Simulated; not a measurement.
**SbSI (Pna2_1): the gap up the ladder of methods**

Aim: the gap of SbSI (Pna2_1) at several levels of theory on one structure, with the time that each takes.

Calculated with an electronic-structure code; density functionals, hybrids and G0W0, plane waves, PAW.

**What was measured.**

- Gap 2 eV: indirect gap from absorption edge; optical absorption (earlier work); 80 K; bulk crystal (crystal from earlier literature) (quoted in “Charge carrier coupling to the soft phonon mode in a ferroelectric semiconductor”, 2022, arxiv:2205.10960).

Most raw output is cut from this account.

In doubt: masses and optical values from hybrid runs of this build are listed as unsure (steps 7, 8), which bears on the screening that GW takes from such a start.

**1. The starting structure**

Symmetry: Pna2_1, No. 33, orthorhombic system. Conventional cell: a = 9.151 Å, b = 10.703 Å, c = 4.143 Å, α = 90.00°, β = 90.00°, γ = 90.00°. Nearest to Sb lie 3 S at 2.49 to 2.78 Å and 2 I at 3.07 to 3.18 Å. Nearest to S lie 3 Sb at 2.49 to 2.78 Å. Nearest to I lie 2 Sb at 3.07 to 3.18 Å. Farther neighbours and most contacts between anions are not listed.

Coordinates:

```cif
data_structure
_symmetry_space_group_name_H-M 'P 1'
_symmetry_Int_Tables_number 1
_cell_length_a 9.1505
_cell_length_b 10.7029
_cell_length_c 4.1432
_cell_angle_alpha 90.000
_cell_angle_beta 90.000
_cell_angle_gamma 90.000
_cell_volume 405.78
loop_
_atom_site_label
_atom_site_type_symbol
_atom_site_fract_x
_atom_site_fract_y
_atom_site_fract_z
_atom_site_occupancy
Sb1 Sb 0.60438 0.37782 0.28102 1
Sb2 Sb 0.39562 0.62218 0.78102 1
Sb3 Sb 0.89562 0.87782 0.78102 1
Sb4 Sb 0.10438 0.12218 0.28102 1
S5 S 0.35002 0.45980 0.26733 1
S6 S 0.64998 0.54020 0.76733 1
S7 S 0.14998 0.95980 0.76733 1
S8 S 0.85002 0.04020 0.26733 1
I9 I 0.00985 0.68223 0.26096 1
I10 I 0.99015 0.31777 0.76096 1
I11 I 0.49015 0.18223 0.76096 1
I12 I 0.50985 0.81777 0.26096 1
```

The cell and positions are those that the Materials Project relaxed with its own functionals (PBE, PBE+U or r2SCAN), kept fixed. Spin-orbit coupling is left out unless a step names it. The default PAW set here is soft_2. Its files were made with PBE.

**2. LDA on the 4×2×6 mesh**

Levels along a band path and on the mesh show where this functional puts the band edges.

This step: DFT, LDA, plane waves, PAW.

Contents of input.yaml:

```yaml
crystal:
  lattice:
    - [9.150549, 0.0, 0.0]
    - [0.0, 10.702902, 0.0]
    - [0.0, 0.0, 4.14322]
  atoms:
    - { symbol: Sb, position: [0.604376, 0.377816, 0.281016] }
    - { symbol: Sb, position: [0.395624, 0.622184, 0.781016] }
    - { symbol: Sb, position: [0.895624, 0.877816, 0.781016] }
    - { symbol: Sb, position: [0.104376, 0.122184, 0.281016] }
    - { symbol: S, position: [0.350023, 0.459803, 0.267326] }
    - { symbol: S, position: [0.649977, 0.540197, 0.767326] }
    - { symbol: S, position: [0.149977, 0.959803, 0.767326] }
    - { symbol: S, position: [0.850023, 0.040197, 0.267326] }
    - { symbol: I, position: [0.009848, 0.68223, 0.260958] }
    - { symbol: I, position: [0.990152, 0.31777, 0.760958] }
    - { symbol: I, position: [0.490152, 0.18223, 0.760958] }
    - { symbol: I, position: [0.509848, 0.81777, 0.260958] }
kpoints:
  mp_grid: { grid: [4, 2, 6] }
  band_path:
    path:
      - [[0.0, 0.0, 0.0], [0.5, 0.0, 0.0], [0.5, 0.5, 0.0], [0.0, 0.5, 0.0], [0.0, 0.0, 0.0], [0.0, 0.0, 0.5], [0.5, 0.0, 0.5], [0.5, 0.5, 0.5], [0.0, 0.5, 0.5], [0.0, 0.0, 0.5]]
      - [[0.5, 0.0, 0.0], [0.5, 0.0, 0.5]]
      - [[0.0, 0.5, 0.0], [0.0, 0.5, 0.5]]
      - [[0.5, 0.5, 0.0], [0.5, 0.5, 0.5]]
    npoints: 10
hamiltonian:
  xc: lda
scf:
  occupations: { method: fermi_dirac, width: 0.02 }
  n_extra_bands: 8
output:
  eigenvalues: true
```

On the command line:

```bash
$ dft run input.yaml --threads 24 --pin off --max-ram 82944MiB --backend cuda --events-out ev --progress --plain --runs-dir out --devices 1 --max-vram 78GiB
```

Elapsed: 2.6 s, on 1 × NVIDIA GB200 (shared by 2 runs) with 24 threads of Arm Neoverse V2, shared host; peak memory 1.3 GiB.

This step gave:

* filled bands: 76
* gap: 1.545 eV
* valence top at: k = (0.500, 0.000, 0.150)
* conduction bottom at: S
* least direct gap: 1.677 eV

Over mesh and path the gap is 1.545 eV, from k = (0.500, 0.000, 0.150) to k = (0.500, 0.500, 0.000). The least direct gap found is 1.677 eV, at k = (0.500, 0.500, 0.000). On the 4×2×6 mesh alone the same run gives 1.553 eV, so that mesh misses an edge of LDA: 1.553 − 1.545 = +0.008 eV.

**3. LDA+SOC on the 4×2×6 mesh**

This run has two-component orbitals with spin-orbit coupling.

This step: DFT, LDA with spin-orbit coupling, plane waves, PAW.

input.yaml, the sections that differ from step 2:

```yaml
kpoints:
  mp_grid: { grid: [4, 2, 6] }
  band_path:
    path:
      - [0.0, 0.0, 0.0]
      - [0.5, 0.0, 0.0]
      - [0.5, 0.5, 0.0]
      - [0.0, 0.5, 0.0]
      - [0.0, 0.0, 0.5]
      - [0.5, 0.0, 0.5]
      - [0.5, 0.5, 0.5]
      - [0.0, 0.5, 0.5]
      - [0.5, 0.0, 0.15]
    npoints: 1
scf:
  occupations: { method: fixed }
  n_extra_bands: 16
magnetization:
  noncollinear: true
  spin_orbit: true
# crystal, hamiltonian, output: as in step 2
```

Wall time 3.3 s (1 × NVIDIA GB200 (shared by 2 runs) with 24 threads); peak memory 1.8 GiB.

Numbers from this step:

```yaml
gap: 1.333 eV
valence_top_at: k = (0.500, 0.000, 0.150)
conduction_bottom_at: S
least_direct_gap: 1.505 eV
```

Over mesh and listed points the gap is 1.333 eV, from k = (0.500, 0.000, 0.150) to k = (0.500, 0.500, 0.000). The least direct gap found is 1.505 eV, at k = (0.500, 0.500, 0.000). On the 4×2×6 mesh alone the same run gives 1.345 eV, so that mesh misses an edge of LDA+SOC: 1.345 − 1.333 = +0.012 eV. LDA+SOC against LDA: 1.333 − 1.545 = −0.212 eV, with the same mesh, set of files (read in its fully relativistic form for the spin-orbit run) and cutoff, and both edges at the same k points. The spin-orbit run sees mesh and listed points alone, so its gap is an upper bound: the coupling can move an edge off these points, the more so as this crystal has no centre of inversion, and the change over the zone, its sign included where it is small, is not known.

**4. HSE06 on the 2×2×4 mesh**

HSE06 mixes in a quarter of exact exchange at short range.

This step: DFT, HSE06, plane waves, PAW.

input.yaml, as its differences from that of step 3:

```diff
@@ -19,3 +19,3 @@
 kpoints:
-  mp_grid: { grid: [4, 2, 6] }
+  mp_grid: { grid: [2, 2, 4] }
   band_path:
@@ -33,9 +33,6 @@
 hamiltonian:
-  xc: lda
+  xc: hse06
 scf:
   occupations: { method: fixed }
-  n_extra_bands: 16
-magnetization:
-  noncollinear: true
-  spin_orbit: true
+  n_extra_bands: 8
 output:
```

Elapsed: 13 s, on 1 × NVIDIA GB200 (shared by 2 runs) with 24 threads; peak memory 2.3 GiB; 1.9 min of CPU time.

This step gave:

* gap: 2.356 eV
* valence top at: k = (0.500, 0.000, 0.150)
* conduction bottom at: S
* least direct gap: 2.532 eV
* exact-exchange fraction: 0.25

Over mesh and listed points the gap is 2.356 eV, from k = (0.500, 0.000, 0.150) to k = (0.500, 0.500, 0.000). The least direct gap found is 2.532 eV, at k = (0.500, 0.500, 0.000). On the 2×2×4 mesh alone the same run gives 2.468 eV, so that mesh misses an edge of HSE06: 2.468 − 2.356 = +0.112 eV. HSE06 against LDA: 2.356 − 1.545 = +0.811 eV. The runs also differ in mesh (4×2×6 and 2×2×4), so how much of this comes from the functional alone is not known.

**5. PBE0 on the 2×2×4 mesh**

PBE0 mixes in a quarter of exact exchange at all distances.

This step: DFT, PBE0, plane waves, PAW.

input.yaml, as its differences from that of step 4:

```diff
@@ -33,3 +33,3 @@
 hamiltonian:
-  xc: hse06
+  xc: pbe0
 scf:
```

Elapsed: 14 s, on 1 × NVIDIA GB200 (shared by 2 runs) with 24 threads; peak memory 2.4 GiB.

Numbers from this step:

```
gap                     : 2.978 eV
valence top at          : k = (0.500, 0.000, 0.150)
conduction bottom at    : S
least direct gap        : 3.201 eV
exact-exchange fraction : 0.25
```

Over mesh and listed points the gap is 2.978 eV, from k = (0.500, 0.000, 0.150) to k = (0.500, 0.500, 0.000). The least direct gap found is 3.201 eV, at k = (0.500, 0.500, 0.000). On the 2×2×4 mesh alone the same run gives 3.116 eV, so that mesh misses an edge of PBE0: 3.116 − 2.978 = +0.138 eV. PBE0 against HSE06: 2.978 − 2.356 = +0.622 eV, with the same mesh, files and cutoff, and both edges at the same k points.

**6. G0W0@LDA, 2×2×4 mesh, 921 empty bands, screening to 100 eV**

G0W0 replaces the xc potential by a self-energy built once from the orbitals of the start. Levels are corrected in the window of bands that the input names, at points of the mesh.

This step: G0W0 on LDA, plane waves, PAW.

input.yaml, as its differences from that of step 5:

```diff
@@ -20,20 +20,11 @@
   mp_grid: { grid: [2, 2, 4] }
-  band_path:
-    path:
-      - [0.0, 0.0, 0.0]
-      - [0.5, 0.0, 0.0]
-      - [0.5, 0.5, 0.0]
-      - [0.0, 0.5, 0.0]
-      - [0.0, 0.0, 0.5]
-      - [0.5, 0.0, 0.5]
-      - [0.5, 0.5, 0.5]
-      - [0.0, 0.5, 0.5]
-      - [0.5, 0.0, 0.15]
-    npoints: 1
 hamiltonian:
-  xc: pbe0
+  xc: lda
 scf:
   occupations: { method: fixed }
-  n_extra_bands: 8
-output:
-  eigenvalues: true
+gw:
+  n_empty_bands: 921
+  ecut_chi: 100.0
+  qp_bands: [v4, c4]
+  qp_kpoints: band_edges
+  screening: { model: contour_deformation }
```

Run time: 47 s. Hardware: 1 × NVIDIA GB200 (shared by 2 runs) with 24 threads; peak memory 4.8 GiB.

Numbers from this step:

```yaml
bands_summed: 997
rpa_eps_infinity_on_this_mesh_eigenvalues: 5.161, 8.072, 12.29
plane_waves_in_the_screening_matrix: 929
g0w0_gap_over_the_corrected_points: 2.459 eV
k_of_the_valence_top: 0, 0, 0.25
k_of_the_conduction_bottom: -0.5, -0.5, 0
starting_gap_on_the_mesh: 1.633 eV
z_at_the_valence_top: 0.7333
z_at_the_conduction_bottom: 0.7653
least_direct_g0w0_gap_over_the_corrected_points: 2.514 eV
```

Over 10 of 12 irreducible mesh points the G0W0 gap is 2.459 eV, from k = (0.000, 0.000, 0.250) to k = (-0.500, -0.500, 0.000). The LDA gap of this run on the mesh is 1.633 eV. Other states bound it: the two that bound the G0W0 gap lie 1.684 eV apart in LDA, so state for state the correction is 2.459 − 1.684 = +0.775 eV, while gap against gap it is 2.459 − 1.633 = +0.826 eV.

**7. G0W0@HSE06, 2×2×4 mesh, 428 empty bands, screening to 60 eV**

This step: G0W0 on HSE06, plane waves, PAW.

input.yaml, as its differences from that of step 6:

```diff
@@ -21,3 +21,3 @@
 hamiltonian:
-  xc: lda
+  xc: hse06
 scf:
@@ -25,4 +25,4 @@
 gw:
-  n_empty_bands: 921
-  ecut_chi: 100.0
+  n_empty_bands: 428
+  ecut_chi: 60
   qp_bands: [v4, c4]
```

Wall time 45 s (1 × NVIDIA GB200 (shared by 2 runs) with 24 threads); peak memory 3.7 GiB.

Numbers from this step:

* bands summed: 504
* RPA ε∞ on this mesh (eigenvalues): 4.044, 5.877, 8.514
* plane waves in the screening matrix: 443
* G0W0 gap over the corrected points: 2.756 eV
* k of the valence top: 0, 0, 0.25
* k of the conduction bottom: -0.5, -0.5, 0
* starting gap on the mesh: 2.468 eV
* Z at the valence top: 0.7731
* Z at the conduction bottom: 0.7973
* least direct G0W0 gap over the corrected points: 2.850 eV

Over 10 of 12 irreducible mesh points the G0W0 gap is 2.756 eV, from k = (0.000, 0.000, 0.250) to k = (-0.500, -0.500, 0.000). The HSE06 gap of this run on the mesh is 2.468 eV. The two states that bound the G0W0 gap lie that far apart at the start, so the correction of the gap is 2.756 − 2.468 = +0.288 eV. G0W0@HSE06 against G0W0@LDA with 504 bands (a further run, in the table below): 2.756 − 2.405 = +0.351 eV, with the same mesh, files and cutoffs, and both edges at the same k points.

**8. G0W0@PBE0, 2×2×4 mesh, 428 empty bands, screening to 60 eV**

This step: G0W0 on PBE0, plane waves, PAW.

input.yaml, as its differences from that of step 7:

```diff
@@ -21,3 +21,3 @@
 hamiltonian:
-  xc: hse06
+  xc: pbe0
 scf:
```

The job ended after 44 s (1 × NVIDIA GB200 (shared by 2 runs) with 24 threads; peak memory 3.7 GiB; 2.5 min of CPU time).

Numbers from this step:

| Property | Result |
| --- | --- |
| bands summed | 504 |
| RPA ε∞ on this mesh (eigenvalues) | 3.738, 5.270, 7.335 |
| plane waves in the screening matrix | 443 |
| G0W0 gap over the corrected points | 2.947 eV |
| k of the valence top | 0, 0, 0.25 |
| k of the conduction bottom | -0.5, -0.5, 0 |
| starting gap on the mesh | 3.116 eV |
| Z at the valence top | 0.7915 |
| Z at the conduction bottom | 0.8131 |
| least direct G0W0 gap over the corrected points | 3.047 eV |

Over 10 of 12 irreducible mesh points the G0W0 gap is 2.947 eV, from k = (0.000, 0.000, 0.250) to k = (-0.500, -0.500, 0.000). The PBE0 gap of this run on the mesh is 3.116 eV. The two states that bound the G0W0 gap lie that far apart at the start, so the correction of the gap is 2.947 − 3.116 = −0.169 eV. G0W0@PBE0 against G0W0@HSE06 with 504 bands: 2.947 − 2.756 = +0.191 eV, with the same mesh, files and cutoffs, and both edges at the same k points. The program's warnings for this run: coarse exchange mesh.

(Part 1 of 2 ends here.)

[Paths, hosts, dates, memory and timing lines, banners, echoed tables and standing remarks are left out of the program output.]

[Logs are printed without paths, hosts, clocks, repeated set-up lines and the standing remarks that a program may print on its own settings, such as how far it seeks lower states.]

[Runs of the session that timed out or met a known fault of the program may be left out.]

[Cells called generated may have been cut or substituted from an entry of the Crystallography Open Database or the Materials Project.]

[Hosts, paths, dates, database ids (printed as entryN), source tags and the programs' standing remarks are cut or masked in the printed files.]

[Where an RPA ε∞ is given, it is that of the G0W0 mesh and is not shown converged in it. Names of k-points follow the symmetry that the program found, which can be lower than the space group named. Band edges on a path are those of the sampled points; other points can move an edge, and change direct to indirect where valleys lie close.]

[Hybrid gaps are those of their k-mesh and are not shown converged in it.]
